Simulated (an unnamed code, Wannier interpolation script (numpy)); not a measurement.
## PtRh: cost and accuracy of the Hall conductivities

Cheaper and tighter settings are run for PtRh. Which results move, and what do they cost?

Program: the unnamed code. Level of theory: PBEsol, plane waves, spinors with spin–orbit coupling; Wannier interpolation. Results are calculated unless marked as measured.

## 1. The structure

It takes space group R-3m (No. 166, trigonal). The conventional cell has a = 2.741 Å, b = 2.741 Å, c = 13.429 Å, α = 90.00°, β = 90.00°, γ = 120.00°. Nearest to Rh lie 6 Rh at 2.74 Å and 6 Pt at 2.74 Å. Nearest to Pt lie 6 Pt at 2.74 Å and 6 Rh at 2.74 Å. Farther neighbours are not listed.

The cell is taken from the Materials Project. The cell comes from a database of computed structures and need not be a phase that has been made.

## 2. SCF on spinors, the unnamed code

Without spin–orbit coupling the spin Hall conductivity of a non-magnetic crystal vanishes, so the run uses two-component states. It also sets the energy scale for the windows of the Wannier step. A path through the zone is solved too, as a test for the model.

Input file input.yaml:

```yaml
crystal:
  lattice:
    - [1.370260657, 0.7911203592, 4.4762400203]
    - [-1.370260657, 0.7911203592, 4.4762400203]
    - [0.0, -1.5822407183, 4.4762400203]
  atoms:
    - { symbol: Rh, position: [0.5, 0.5, 0.5] }
    - { symbol: Pt, position: [0.0, 0.0, 0.0] }
kpoints:
  mp_grid: { grid: [7, 7, 7] }
  band_path:
    path:
      - [0.0, 0.0, 0.0]
      - [0.5, 0.5, 0.5]
      - [0.8125091906, 0.1874908094, 0.5]
      - [0.5, -0.1874908094, 0.1874908094]
      - [0.5, 0.0, 0.0]
      - [0.0, 0.0, 0.0]
    npoints: 15
scf:
  occupations: { method: fermi_dirac, width: 0.05 }
  n_extra_bands: 19
  max_iter: 120
hamiltonian:
  xc: pbesol
magnetization:
  noncollinear: true
  spin_orbit: true
output:
  write_bands: true
  eigenvalues: true
checkpoint:
  write: ck
```

Launch:

```
dft run input.yaml --threads 4 --pin off --max-ram 9216MiB --backend cpu --events-out ev --progress --plain --runs-dir out
```

Numbers of over 12 decimals in the logs are rounded to 6 here.

Log:

```text
[...]
k-point 0: bands = [... 31 lower, 21.3001, 21.3492, 21.3492, 22.4259, 22.4259, 22.7235, 22.7235, 23.0520, ... 15 higher]
  k-point 1: bands = [... 31 lower, 20.3933, 21.0219, 21.0219, 21.4756, 21.4756, 22.6469, 22.6469, 25.5330, ... 15 higher]
  k-point 2: bands = [... 31 lower, 20.6277, 21.3009, 21.3009, 22.1091, 22.1091, 22.2685, 22.2685, 27.5674, ... 15 higher]
  k-point 43: bands = [... 31 lower, 20.4751, 20.6553, 20.6553, 21.2592, 21.2592, 22.1195, 22.1195, 22.7685, ... 15 higher]
[key lines of the parts left out:]
SCF converged after 9 iterations
Magnetization: |M| = 0.0000 μB,  M = (+0.0000, +0.0000, +0.0000) μB
Free energy (F): -18758.346785 eV
Fermi energy:    22.587395 eV
```

Wall time 4.3 s (4 threads of Intel Xeon Platinum 8488C (Sapphire Rapids), shared host); peak memory 0.59 GiB; 15 s of CPU time.

Read from the output:

```yaml
fermi_energy: 22.59 eV
```

The run, held to time reversal, converged; its Fermi energy lies at 22.59 eV on this program's zero.

## 3. Overlaps and projections

The dense sums are done on a tight-binding model made from this coarse mesh. The frozen window covers the Fermi energy, where the model has to be best; the outer window reaches high to give the trial orbitals states to project on.

Trial orbitals: Rh 5s, Rh 5p, Rh 4d, Pt 6s, Pt 6p and Pt 5d (36 spinor functions). The windows are counted from the Fermi energy of the run before: outer to 41.7 eV above it, frozen to 2.0 eV.

input.yaml, the sections that differ from step 2:

```yaml
kpoints:
  mp_grid: { grid: [7, 7, 7] }
checkpoint:
  read: ck
output:
  wannier:
    kmesh: [5, 5, 5]
    projections:
      - { species: Rh, l: s, shell: 5 }
      - { species: Rh, l: p, shell: 5 }
      - { species: Rh, l: d, shell: 4 }
      - { species: Pt, l: s, shell: 6 }
      - { species: Pt, l: p, shell: 6 }
      - { species: Pt, l: d, shell: 5 }
    seedname: w
    disentanglement: { window: [12.85, 64.32], frozen_window: [12.85, 24.59] }
# crystal, scf, hamiltonian, magnetization: as in step 2
```

Log:

```text
[...]
Rh: the file doesn't list 5p, so it is added from the neutral free atom; the dataset's partial waves leave at most 1.1e-4 of an orbital's norm unspanned inside its sphere
Pt: the file doesn't list 6p, so it is added from the neutral free atom; the dataset's partial waves leave at most 1.5e-2 of an orbital's norm unspanned inside its sphere
[...]
k-point 0: bands = [... 31 lower, 21.3001, 21.3492, 21.3492, 22.4259, 22.4259, 22.7236, 22.7236, 23.0521, ... 15 higher]
  k-point 1: bands = [... 31 lower, 20.3934, 21.0219, 21.0219, 21.4756, 21.4756, 22.6469, 22.6469, 25.5330, ... 15 higher]
  k-point 2: bands = [... 31 lower, 20.6277, 21.3010, 21.3010, 22.1092, 22.1092, 22.2685, 22.2685, 27.5674, ... 15 higher]
  k-point 43: bands = [... 31 lower, 20.4751, 20.6554, 20.6554, 21.2592, 21.2592, 22.1195, 22.1195, 22.7685, ... 15 higher]
[key lines of the parts left out:]
SCF converged after 3 iterations
Magnetization: |M| = 0.0000 μB,  M = (+0.0000, +0.0000, +0.0000) μB
Free energy (F): -18758.346785 eV
Fermi energy:    22.587416 eV
```

Run time: 16 s. Hardware: 4 threads; peak memory 1.1 GiB.

The run wrote the overlaps, projections and energies for the next step.

## 4. Interpolation on dense meshes

The spin Berry curvature peaks sharply where spin–orbit coupling splits states near the Fermi energy, so the sum is repeated on finer meshes, and a temperature smooths the occupation step.

A script picks the subspace from the projections, lowers the spread by a short descent, and takes spin and orbital operators from the orthonormalised projections. Pairs of states closer than 0.02 eV are damped in the spin and orbital sums (the key broadening serves the optics alone). Meshes are rounded to multiples of the Wannier mesh, and the results are averaged over the point group, which imposes its zeros and equalities. The tops of the windows are set anew from the energies on the Wannier mesh. 

Input file berry.in:

```
seed = w
model = projections
fermi_energy = 22.58739
temperature = 300
threads = 4
electrons = 19
meshes = 15 15 15  35 35 35  55 55 55
reduce_mesh = true
outer_window = 12.85 63.16
frozen_window = 12.85 24.59
subspace_iterations = 15
spread_steps = 150
start = atomic
broadening = 0.1
bands_file = bands.tsv
path = 0 0 0  0.5 0.5 0.5  0.81250919 0.18749081 0.5  0.5 -0.18749081 0.18749081  0.5 0 0  0 0 0
check_window = 1.5
```

Launch:

```
python berry.py berry.in
```

Log:

```text
Wannier interpolation of Berry-phase quantities

 bands 88, functions 36, k-points 125 (5 5 5), neighbours 8
 states in the outer window: 64 to 70; frozen: 20 to 24
 subspace: Omega_I = 28.6473 A^2 after 15 iterations; least singular value of the projections 5.27e-02; spread descent 63 steps; share on the trial orbitals 0.9904
 total spread 46.3954 A^2
   n      centre (A)                     spread (A^2)
   1    0.0001   -0.0001    6.7144     1.6511
   2   -0.0001    0.0001    6.7144     1.6511
   3    0.0000    0.0000    6.7144     2.1442
   4    0.0000    0.0000    6.7143     2.1442
   5   -0.0001    0.0000    6.7144     2.0692
   6    0.0001    0.0000    6.7144     2.0692
[...]
sums are averaged over 24 operations of the point group (12 with time reversal)
 Fermi level of the model for 19 electrons at 300 K: 22.5813 eV (-6 meV from the typed one)

 bands on the path within 1.5 eV of the Fermi level: miss against the run's own, r.m.s. 10.7 meV, largest 62 meV (934 levels)
 model ready after 20 s

 anomalous Hall conductivity at the Fermi level (S/cm)
   mesh            T = 0: yz          zx          xy    |  T: yz          zx          xy       seconds   points summed
   15   15   15          0.0         0.0         0.0  |         0.0         0.0         0.0       2.7      3375
   35   35   35          0.0         0.0         0.0  |         0.0         0.0         0.0       4.2      5500
   55   55   55          0.0         0.0         0.0  |         0.0         0.0         0.0      13.2     18250
 mesh 15 15 15: spin Hall z:xy x:yz y:zx    1543.1    1868.0    1863.6; orbital    3654.8    3838.7    3738.2; Nernst   0.000   0.000   0.000
 mesh 35 35 35: spin Hall z:xy x:yz y:zx    1397.1    1908.2    1874.2; orbital    3572.1    3605.5    3954.5; Nernst   0.000   0.000   0.000
 mesh 55 55 55: spin Hall z:xy x:yz y:zx    1371.7    1918.2    1898.5; orbital    3571.5    3765.2    3961.8; Nernst   0.000   0.000   0.000
 largest part removed by the averaging on the shifted mesh 15 15 15 (noise of model and mesh): ahc 0, shc 94, ohc 268

 at the Fermi level, T = 300 K: states below 19.004, density of states 3.261 /eV a cell
[...]
plasma energies xx yy zz (eV):    7.640    7.640    7.326
[...]
spin Hall conductivity ((hbar/e) S/cm); rows current, columns field
   x       -15.0        0.0        0.0
             0.0       15.0     1918.2
             0.0    -1898.5        0.0
   y         0.0       15.0    -1918.2
            15.0        0.0        0.0
          1898.5        0.0        0.0
   z         0.0     1371.7        0.0
         -1371.7        0.0        0.0
             0.0        0.0        0.0
 orbital (atom-centred) Hall conductivity ((hbar/e) S/cm); rows current, columns field
   x       259.4        0.0        0.0
             0.0     -259.4     3765.2
             0.0    -3961.8        0.0
   y         0.0     -259.4    -3765.2
          -259.4        0.0        0.0
          3961.8        0.0        0.0
   z         0.0     3571.5        0.0
         -3571.5        0.0        0.0
             0.0        0.0        0.0
[...]
done after 40 s
```

The job ended after 41 s (4 threads; peak memory 0.63 GiB; 1.8 min of CPU time).

The model follows the run's bands within 1.5 eV of the Fermi energy to 11 meV r.m.s. and 62 meV at worst, inside the 50 and 400 meV that were set as limits.

On the meshes from coarse to fine the spin Hall component z:xy at 300 K reads 1543, 1397 and 1372 (hbar/e) S/cm. The last step changes it by about 2 %.

T = 300 K, mesh [55, 55, 55]. The spin Hall conductivity by shift of the Fermi energy, zero at the neutral filling; values in (hbar/e) S/cm:

```csv
shift of the Fermi energy (eV),z:xy,x:yz,y:zx
-1.50,119,687,325
-1.40,55.2,398,107
-1.30,20.5,160,-12.8
-1.20,236,181,113
-1.10,253,215,193
-1.00,352,283,320
-0.90,501,386,469
-0.80,662,503,641
-0.65,916,745,926
-0.55,1096,868,1088
-0.45,1208,932,1145
-0.35,1239,994,1180
-0.25,1207,1159,1314
-0.15,1152,1380,1498
-0.05,1262,1779,1796
0.00,1372,1918,1898
0.05,1471,1996,1948
0.15,1735,2061,1991
0.25,2016,2056,1963
0.35,2045,1953,1894
0.45,1806,1793,1788
0.55,1374,1557,1598
0.65,1050,1260,1279
0.80,744,932,940
0.90,640,778,834
1.00,584,623,655
1.10,541,561,579
1.20,496,522,534
1.30,450,484,493
1.40,415,453,460
1.50,384,426,431
```

## 5. SCF on spinors, the unnamed code

The chain is run anew with the self-consistent mesh, the Wannier mesh and the top of the frozen window raised together, so their effects aren't told apart.

input.yaml, the sections that differ from step 3:

```yaml
kpoints:
  mp_grid: { grid: [9, 9, 9] }
  band_path:
    path:
      - [0.0, 0.0, 0.0]
      - [0.5, 0.5, 0.5]
      - [0.8125091906, 0.1874908094, 0.5]
      - [0.5, -0.1874908094, 0.1874908094]
      - [0.5, 0.0, 0.0]
      - [0.0, 0.0, 0.0]
    npoints: 15
output:
  write_bands: true
  eigenvalues: true
checkpoint:
  write: ck
# crystal, scf, hamiltonian, magnetization: as in step 3
```

Launch:

```
dft run input.yaml --threads 4 --pin off --max-ram 9216MiB --backend cpu --events-out ev --progress --plain --runs-dir out
```

Log:

```text
[...]
Crystal: 2 atoms, lattice volume = 29.115 Å³
Basis set: ecut = 420 eV, 555 PW (Γ), FFT grids on a1−a3, a2−a3, a3
Bands: 54, of which v1, the nominal top of the filled ones, is band 35 counted from 1 (34 counted from 0)
Symmetry: 12 space group operations + 12 with time reversal
[...]
k-points: 85 of 729
[...]
k-point 0: bands = [... 31 lower, 21.3029, 21.3507, 21.3507, 22.4226, 22.4226, 22.7300, 22.7300, 23.0520, ... 15 higher]
  k-point 1: bands = [... 31 lower, 20.7589, 21.1767, 21.1767, 21.4164, 21.4164, 22.7372, 22.7372, 24.8932, ... 15 higher]
  k-point 2: bands = [... 31 lower, 20.1927, 20.8727, 20.8727, 21.7873, 21.7873, 22.3943, 22.3943, 26.8786, ... 15 higher]
  k-point 84: bands = [... 31 lower, 20.3976, 20.6933, 20.6933, 21.2101, 21.2101, 22.0460, 22.0460, 22.4515, ... 15 higher]
[key lines of the parts left out:]
SCF converged after 9 iterations
Magnetization: |M| = 0.0000 μB,  M = (+0.0000, +0.0000, +0.0000) μB
Free energy (F): -18758.333351 eV
Fermi energy:    22.560794 eV
```

Wall time 5.8 s (4 threads); peak memory 0.66 GiB; 21 s of CPU time.

Read from the output:

- Fermi energy: 22.56 eV

The run, held to time reversal, converged; its Fermi energy lies at 22.56 eV on this program's zero.

Against the run before, the free energy moves by 6.7 meV an atom.

## 6. The Wannier set

The Wannier step is made anew for this run.

Trial orbitals: Rh 5s, Rh 5p, Rh 4d, Pt 6s, Pt 6p and Pt 5d (36 spinor functions). The windows are counted from the Fermi energy of the run before: outer to 41.7 eV above it, frozen to 3.0 eV.

input.yaml, the sections that differ from step 5:

```yaml
kpoints:
  mp_grid: { grid: [9, 9, 9] }
checkpoint:
  read: ck
output:
  wannier:
    kmesh: [6, 6, 6]
    projections:
      - { species: Rh, l: s, shell: 5 }
      - { species: Rh, l: p, shell: 5 }
      - { species: Rh, l: d, shell: 4 }
      - { species: Pt, l: s, shell: 6 }
      - { species: Pt, l: p, shell: 6 }
      - { species: Pt, l: d, shell: 5 }
    seedname: w
    disentanglement: { window: [12.84, 64.29], frozen_window: [12.84, 25.56] }
# crystal, scf, hamiltonian, magnetization: as in step 5
```

Log:

```text
[...]
Crystal: 2 atoms, lattice volume = 29.115 Å³
Basis set: ecut = 420 eV, 555 PW (Γ), FFT grids on a1−a3, a2−a3, a3
Bands: 54, of which v1, the nominal top of the filled ones, is band 35 counted from 1 (34 counted from 0)
Symmetry: 12 space group operations + 12 with time reversal
[...]
k-points: 85 of 729
[...]
k-point 0: bands = [... 31 lower, 21.3029, 21.3507, 21.3507, 22.4226, 22.4226, 22.7300, 22.7300, 23.0521, ... 15 higher]
  k-point 1: bands = [... 31 lower, 20.7589, 21.1767, 21.1767, 21.4164, 21.4164, 22.7373, 22.7373, 24.8933, ... 15 higher]
  k-point 2: bands = [... 31 lower, 20.1927, 20.8728, 20.8728, 21.7874, 21.7874, 22.3944, 22.3944, 26.8786, ... 15 higher]
  k-point 84: bands = [... 31 lower, 20.3977, 20.6933, 20.6933, 21.2101, 21.2101, 22.0460, 22.0460, 22.4515, ... 15 higher]
[key lines of the parts left out:]
SCF converged after 3 iterations
Magnetization: |M| = 0.0000 μB,  M = (+0.0000, +0.0000, +0.0000) μB
Free energy (F): -18758.333351 eV
Fermi energy:    22.560813 eV
```

The job ended after 26 s (4 threads; peak memory 1.5 GiB).

The run wrote the overlaps, projections and energies for the next step.

## 7. Interpolation on dense meshes

The script again builds its own model from the overlaps and sums it.

Input file berry.in:

```
seed = w
model = projections
fermi_energy = 22.56079
temperature = 300
threads = 4
electrons = 19
meshes = 18 18 18  36 36 36  54 54 54
reduce_mesh = true
outer_window = 12.84 63.27
frozen_window = 12.84 25.56
subspace_iterations = 15
spread_steps = 150
start = atomic
broadening = 0.1
bands_file = bands.tsv
path = 0 0 0  0.5 0.5 0.5  0.81250919 0.18749081 0.5  0.5 -0.18749081 0.18749081  0.5 0 0  0 0 0
check_window = 1.5
```

Launch:

```
python berry.py berry.in
```

Log:

```text
Wannier interpolation of Berry-phase quantities

 bands 88, functions 36, k-points 216 (6 6 6), neighbours 8
 states in the outer window: 64 to 70; frozen: 20 to 24
 subspace: Omega_I = 29.4601 A^2 after 15 iterations; least singular value of the projections 4.98e-02; spread descent 69 steps; share on the trial orbitals 0.9918
 total spread 47.7388 A^2
   n      centre (A)                     spread (A^2)
   1    0.0000    0.0000    6.7144     1.7164
   2    0.0000    0.0000    6.7144     1.7164
   3    0.0000    0.0000    6.7144     2.2167
   4    0.0000    0.0000    6.7144     2.2167
   5    0.0000    0.0000    6.7144     2.1746
   6    0.0000    0.0000    6.7144     2.1746
[...]
sums are averaged over 24 operations of the point group (12 with time reversal)
 Fermi level of the model for 19 electrons at 300 K: 22.5801 eV (+19 meV from the typed one)

 bands on the path within 1.5 eV of the Fermi level: miss against the run's own, r.m.s. 2.5 meV, largest 24 meV (938 levels)
 model ready after 40 s

 anomalous Hall conductivity at the Fermi level (S/cm)
   mesh            T = 0: yz          zx          xy    |  T: yz          zx          xy       seconds   points summed
   18   18   18          0.0         0.0         0.0  |         0.0         0.0         0.0       4.6      5832
   36   36   36          0.0         0.0         0.0  |         0.0         0.0         0.0       5.2      6912
   54   54   54          0.0         0.0         0.0  |         0.0         0.0         0.0      13.7     18360
 mesh 18 18 18: spin Hall z:xy x:yz y:zx    1407.4    1940.0    1982.7; orbital    3475.2    3796.7    3852.6; Nernst   0.000   0.000   0.000
 mesh 36 36 36: spin Hall z:xy x:yz y:zx    1296.0    1903.8    1929.6; orbital    3412.6    3533.7    3965.0; Nernst   0.000   0.000   0.000
 mesh 54 54 54: spin Hall z:xy x:yz y:zx    1284.3    1882.1    1901.0; orbital    3397.3    3641.4    3974.0; Nernst   0.000   0.000   0.000
 largest part removed by the averaging on the shifted mesh 18 18 18 (noise of model and mesh): ahc 0, shc 56, ohc 171

 at the Fermi level, T = 300 K: states below 18.994, density of states 3.079 /eV a cell
[...]
plasma energies xx yy zz (eV):    7.165    7.165    7.420
[...]
spin Hall conductivity ((hbar/e) S/cm); rows current, columns field
   x       -17.5        0.0        0.0
             0.0       17.5     1882.1
             0.0    -1901.0        0.0
   y         0.0       17.5    -1882.1
            17.5        0.0        0.0
          1901.0        0.0        0.0
   z         0.0     1284.3        0.0
         -1284.3        0.0        0.0
             0.0        0.0        0.0
 orbital (atom-centred) Hall conductivity ((hbar/e) S/cm); rows current, columns field
   x       308.3        0.0        0.0
             0.0     -308.3     3641.4
             0.0    -3974.0        0.0
   y         0.0     -308.3    -3641.4
          -308.3        0.0        0.0
          3974.0        0.0        0.0
   z         0.0     3397.3        0.0
         -3397.3        0.0        0.0
             0.0        0.0        0.0
[...]
done after 63 s
```

The job ended after 64 s (4 threads; peak memory 1 GiB).

The model follows the run's bands within 1.5 eV of the Fermi energy to 2.5 meV r.m.s. and 24 meV at worst, inside the 50 and 400 meV that were set as limits.

On the meshes from coarse to fine the spin Hall component z:xy at 300 K reads 1407, 1296 and 1284 (hbar/e) S/cm. The last step changes it by under 1 %, so at the Fermi energy the sum has settled for this model.

## 8. Self-consistent run, the unnamed code

The chain is run anew with the self-consistent mesh, the Wannier mesh and the top of the frozen window raised together, so their effects aren't told apart.

input.yaml, the sections that differ from step 6:

```yaml
kpoints:
  mp_grid: { grid: [11, 11, 11] }
  band_path:
    path:
      - [0.0, 0.0, 0.0]
      - [0.5, 0.5, 0.5]
      - [0.8125091906, 0.1874908094, 0.5]
      - [0.5, -0.1874908094, 0.1874908094]
      - [0.5, 0.0, 0.0]
      - [0.0, 0.0, 0.0]
    npoints: 15
output:
  write_bands: true
  eigenvalues: true
checkpoint:
  write: ck
# crystal, scf, hamiltonian, magnetization: as in step 6
```

Launch:

```
dft run input.yaml --threads 4 --pin off --max-ram 9216MiB --backend cpu --events-out ev --progress --plain --runs-dir out
```

Log:

```text
[...]
Crystal: 2 atoms, lattice volume = 29.115 Å³
Basis set: ecut = 420 eV, 555 PW (Γ), FFT grids on a1−a3, a2−a3, a3
Bands: 54, of which v1, the nominal top of the filled ones, is band 35 counted from 1 (34 counted from 0)
Symmetry: 12 space group operations + 12 with time reversal
[...]
k-points: 146 of 1331
[...]
k-point 0: bands = [... 31 lower, 21.2941, 21.3456, 21.3456, 22.4278, 22.4278, 22.7277, 22.7277, 23.0531, ... 15 higher]
  k-point 1: bands = [... 31 lower, 20.9873, 21.2828, 21.2828, 21.3823, 21.3823, 22.7821, 22.7821, 24.4869, ... 15 higher]
  k-point 2: bands = [... 31 lower, 20.1067, 20.8797, 20.8797, 21.5915, 21.5915, 22.5262, 22.5262, 26.2585, ... 15 higher]
  k-point 145: bands = [... 31 lower, 20.2986, 20.7508, 20.7508, 21.2117, 21.2117, 21.9847, 21.9847, 22.2676, ... 15 higher]
[key lines of the parts left out:]
SCF converged after 9 iterations
Magnetization: |M| = 0.0000 μB,  M = (+0.0000, +0.0000, +0.0000) μB
Free energy (F): -18758.324529 eV
Fermi energy:    22.589303 eV
```

It took 7.9 s on 4 threads; peak memory 0.78 GiB.

Read from the output:

```
Fermi energy : 22.59 eV
```

The run, held to time reversal, converged; its Fermi energy lies at 22.59 eV on this program's zero.

Against the run before, the free energy moves by 4.4 meV an atom.

(Continued in part 2 of 2.)

[Logs and program files are shortened in this print: banners, set-up blocks, solver, clock and traceback lines can be left out without a mark of their own.]

[Logs are printed without paths, hosts, clocks, repeated set-up lines and the standing remarks that a program may print on its own settings, such as how far it seeks lower states.]

[Hosts, paths, dates, database ids (printed as entryN), source tags and the programs' standing remarks are cut or masked in the printed files.]

[Where a cell is said to come from a database of computed structures, the database is the Materials Project.]

[Lattice constants of own cells that a recipe calls measured were typed without a cited source.]
